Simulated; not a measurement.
# Lattice dynamics of NdH2 (Fm-3m), part 3 of 3

Task: relax NdH2 (Fm-3m), then find its harmonic phonons.

DFT PBEsol, scalar-relativistic, plane waves, PAW.

So far. Step 7 (Relaxing to small forces for the phonons): The forces vanish by symmetry and the pressure is -0.001 GPa, within the tolerances set. The cell now holds 13.29 Å³/atom. Step 8 (Linear response at the zone centre): Before it was imposed, the acoustic sum rule was missed by 2.7e-5 eV/Å². Small misses are needed for a sound result but don't prove that mesh and cutoff are converged. The lowest optical mode is real, 864 cm⁻¹. The relaxed cell has a = 5.424 Å (conventional setting).

In doubt: a part-filled 4f shell, where there is one, can sit in one of many states (steps 2, 3, 4, 6, 7, 8, 9), so energies may not be the lowest and differences between runs may mislead; derivatives with an open 4f shell can jump between states (steps 2, 3, 4, 6, 7, 8, 9), which bears on forces and vibrations; warnings of the run leave room for a lower electronic state (steps 3, 4), so energies may not be the lowest and differences between runs may mislead.

## Step 9: The dispersion (continued)

Interpolated from a 4×4×4 q mesh. The phonon branches at the labelled points (cm⁻¹):

```
    point  branch 1  branch 2  branch 3  branch 4  branch 5  branch 6  branch 7  branch 8  branch 9
        Γ         0         0         0       864       864       864       998       998       998
  halfway        76        76       100       869       869       930       935       972       972
        X       107       107       148       854       891       891       934       934       998
  halfway       104       109       145       856       889       897       926       936       996
        U        96       114       137       863       886       908       913       942       988
jump to K        96       114       137       863       886       908       913       942       988
  halfway        57        84       104       866       869       932       936       970       976
        Γ         0         0         0       864       864       864       998       998       998
  halfway        52        52        98       863       863       918       952       983       983
        L        74        74       136       870       870       889       969       969       970
  halfway        84       104       132       878       880       884       943       954       977
        W        92       129       129       860       900       914       914       923       984
  halfway       100       114       142       857       894       898       928       929       992
        X       107       107       148       854       891       891       934       934       998
```

The phonon branches as a text plot (rows in cm⁻¹):

```
    977 |********************************************************
    936 |      *******************          ***      ************
    894 |  **** ***************  ****    ***  *******************
    853 |******** **********   **********************  **********
    811 |
    769 |
    728 |
    686 |
    645 |
    603 |
    561 |
    520 |
    478 |
    437 |
    395 |
    354 |
    312 |
    270 |
    229 |
    187 |
    146 |        ***********                   ******************
    104 |      *******************          ***     *************
     62 |  *****            *********    *************
     21 |***                      *********
         Γ           X  U|K            Γ         L        W     X
```

The phonon density of states has structure finer than the step of the table below, so its rows give means over 50 cm⁻¹, whole bins alone (the curve runs from 5 to 1005 cm⁻¹). Peaks (cm⁻¹: height): 85.0: 0.0445, 875.0: 0.0904, 945.0: 0.0517, 965.0: 0.0561.

Tetrahedra on a 20×20×20 mesh, mean over bins of 10 cm-1. Interpolated from a 4×4×4 q mesh. The phonon density of states by wavenumber; means over each step:

wavenumber (cm⁻¹), phonon density of states (1/cm⁻¹/cell) and a bar:
```
       50     0.0110 ########
      100     0.0372 #########################
      150     0.0115 ########
      200     0.0000 
      250     0.0000 
      300     0.0000 
      350     0.0000 
      400     0.0000 
      450     0.0000 
      500     0.0000 
      550     0.0000 
      600     0.0000 
      650     0.0000 
      700     0.0000 
      750     0.0000 
      800     0.0000 
      850     0.0235 ################
      900     0.0377 ##########################
      950     0.0441 ##############################
```

The partial phonon density of states has structure finer than the step of the table below, so its rows give means over 50 cm⁻¹, whole bins alone (the curve runs from -10 to 1038 cm⁻¹). Peaks (cm⁻¹: height): H 873.2: 0.0756, 972.0: 0.0536; Nd 88.9: 0.0419.

Phonopy on the run's constants, 19x19x19 mesh, Gaussian sigma 7.5 cm-1. Interpolated from a 4×4×4 q mesh. The partial phonon density of states by wavenumber; means over each step; values in 1/cm⁻¹/cell:

| wavenumber (cm⁻¹) | H | Nd |
| --- | --- | --- |
| 50 | 1.1e-4 | 0.0114 |
| 100 | 2.1e-4 | 0.0365 |
| 150 | 2.1e-5 | 0.0114 |
| 200 | 0 | 0 |
| 250 | 0 | 0 |
| 300 | 0 | 0 |
| 350 | 0 | 0 |
| 400 | 0 | 0 |
| 450 | 0 | 0 |
| 500 | 0 | 0 |
| 550 | 0 | 0 |
| 600 | 0 | 0 |
| 650 | 0 | 0 |
| 700 | 0 | 0 |
| 750 | 0 | 0 |
| 800 | 0 | 0 |
| 850 | 0.0229 | 1.5e-4 |
| 900 | 0.0382 | 1.6e-4 |
| 950 | 0.0432 | 2.8e-5 |
| 1000 | 0.0153 | 2.7e-6 |

Harmonic thermodynamic functions per atom, from the density of states. Interpolated from a 4×4×4 q mesh. Thermodynamic functions, by row:

| T (K) | F_vib (meV/atom) | S (J/mol-atom/K) | C_V (J/mol-atom/K) |
| --- | --- | --- | --- |
| 0 | 120.3 | 0 | 0 |
| 50 | 119.9 | 2.386 | 4.496 |
| 100 | 117.6 | 6.48 | 7.015 |
| 200 | 107.8 | 11.9 | 8.946 |
| 300 | 93.27 | 16.11 | 12.18 |
| 400 | 74.5 | 20.07 | 15.39 |
| 500 | 51.75 | 23.78 | 17.81 |
| 600 | 25.31 | 27.19 | 19.52 |
| 700 | -4.51 | 30.29 | 20.72 |
| 800 | -37.39 | 33.12 | 21.58 |
| 900 | -73.08 | 35.7 | 22.22 |
| 1000 | -111.3 | 38.07 | 22.69 |

Harmonic mean-square displacement, third of the trace. Interpolated from a 4×4×4 q mesh. Mean square displacements, by row:

| T (K) | Nd1 U_eq (Å²) | H2 U_eq (Å²) | H3 U_eq (Å²) |
| --- | --- | --- | --- |
| 0 | 0.0013 | 0.01878 | 0.01878 |
| 100 | 0.00266 | 0.01968 | 0.01968 |
| 300 | 0.00728 | 0.02292 | 0.02292 |
| 600 | 0.01441 | 0.03126 | 0.03126 |

Symmetry leaves 8 wavevectors to solve. The lowest mode among them, the acoustic zeros apart, lies at q = (0, 0, 0.25) and is real, 52.5 cm⁻¹.

## Step 10: What came out

```json
{
  "space group after relaxation (within 0.01 Å)": "Fm-3m",
  "volume per atom": "13.3 Å³",
  "electronic character": "no gap on this mesh",
  "highest optical mode at the zone centre (no LO-TO term)": "998 cm⁻¹",
  "lowest optical zone-centre mode": "864 cm⁻¹",
  "lowest mode on the q mesh (acoustic modes at Γ apart)": "52.5 cm⁻¹",
  "highest frequency on the path or at a solved wavevector": "998 cm⁻¹",
  "zero-point energy per atom": "120 meV",
  "heat capacity at 300 K": "12.2 J/(mol atoms K)",
  "vibrational entropy at 300 K": "16.1 J/(mol atoms K)",
  "Debye temperature (second moment)": "1403 K",
  "imaginary modes on the 4×4×4 q mesh": "none",
  "net magnetic moment of the cell as run": "3.69 μB"
}
```

**Reading.** The structure is a minimum as far as tested: no mode is imaginary at the 8 irreducible wavevectors of the 4×4×4 mesh, and the softest away from the acoustic zeros lies at 53 cm⁻¹. The optical modes at Γ span 864 to 998 cm⁻¹. The highest mode in this list at Γ, 998.0 cm⁻¹, is mostly motion of H (100 % of the kinetic energy). On the path and the mesh, the widest gap between branches runs from 148 to 854 cm⁻¹. The magnetic state is the one that the run reached from its starting moments; a lower one was not ruled out. With no gap, or one that is small against the smearing, the frequencies hang on the k mesh and the smearing, most of all near Kohn anomalies. Spin-orbit coupling is left out, which can matter for the heavy elements here. A phonon run warned that its eigensolver left some bands unconverged in a pass. These are harmonic frequencies at zero temperature: anharmonic shifts, linewidths and thermal expansion are left out.

Measured cost of this study's runs, whether or not they are used above (PBEsol, spin-polarised, NdH2, cutoff 420 eV), all on 4 threads of Arm Neoverse V2, shared host:

| run | atoms | k-mesh | q-mesh | wall time |
| --- | --- | --- | --- | --- |
| SCF | 3 | 10×10×10 | – | 3.7 s |
| SCF | 6 | 10×10×10 | – | 65 s |
| SCF | 6 | 8×8×6 | – | 36 s |
| cell relaxation | 3 | 14×14×14 | – | 12 s |
| cell relaxation | 3 | 16×16×16 | – | 13 s |
| DFPT phonons | 3 | 16×16×16 | – | 39 s |
| DFPT phonons | 3 | 16×16×16 | 4×4×4 | 15 min |

[Logs are printed without paths, hosts, clocks, repeated set-up lines and the standing remarks that a program may print on its own settings, such as how far it seeks lower states.]

[Hosts, paths, dates, database ids (printed as entryN), source tags and the programs' standing remarks are cut or masked in the printed files.]
